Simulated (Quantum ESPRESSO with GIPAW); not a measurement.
# BP: what the 11B spectrum says of the structure

A crystal of composition BP (one database entry, not always the ambient form) has the 11B spectrum and parameters below, calculated by GIPAW (PBEsol; shifts against BF3.Et2O, scatter of the reference line 2 ppm; spans on the shift scale).

```
line  δ_iso (ppm)  relative area  span (ppm)  skew
   A        -41.7              1         7.5  1.00
```

What coordination and symmetry does each B site have?

A: skew ±1 point to an axis of order three or more.  The structure behind these values (space group P6_3mc; other structures could give like values):

```
line  surroundings  neighbours     bonds (Å)  site symmetry
   A           BP4           4  1.96 to 1.98             3m
```

Measured cost of this study's runs, whether or not they are used above (PBEsol, BP, 4 atoms, k-mesh 12×12×7, cutoff 55 Ry), all on 4 MPI ranks of Arm Neoverse N1, shared host:

| program | run | wall time |
| --- | --- | --- |
| Quantum ESPRESSO's pw.x | SCF | 44 s |
| Quantum ESPRESSO's gipaw.x | NMR shieldings | 8.3 min |

Each time is that of one step. Some steps read the files of earlier runs, which need not all be listed here.

[Banner, clock, file and message-heading lines were taken out of the pw.x and gipaw.x logs.]

[Logs are printed without paths, hosts, clocks, repeated set-up lines and the standing remarks that a program may print on its own settings, such as how far it seeks lower states.]

[Hosts, paths, dates, database ids (printed as entryN), source tags and the programs' standing remarks are cut or masked in the printed files.]

[This study's Quantum ESPRESSO runs used a patched development version (8.0dev).]
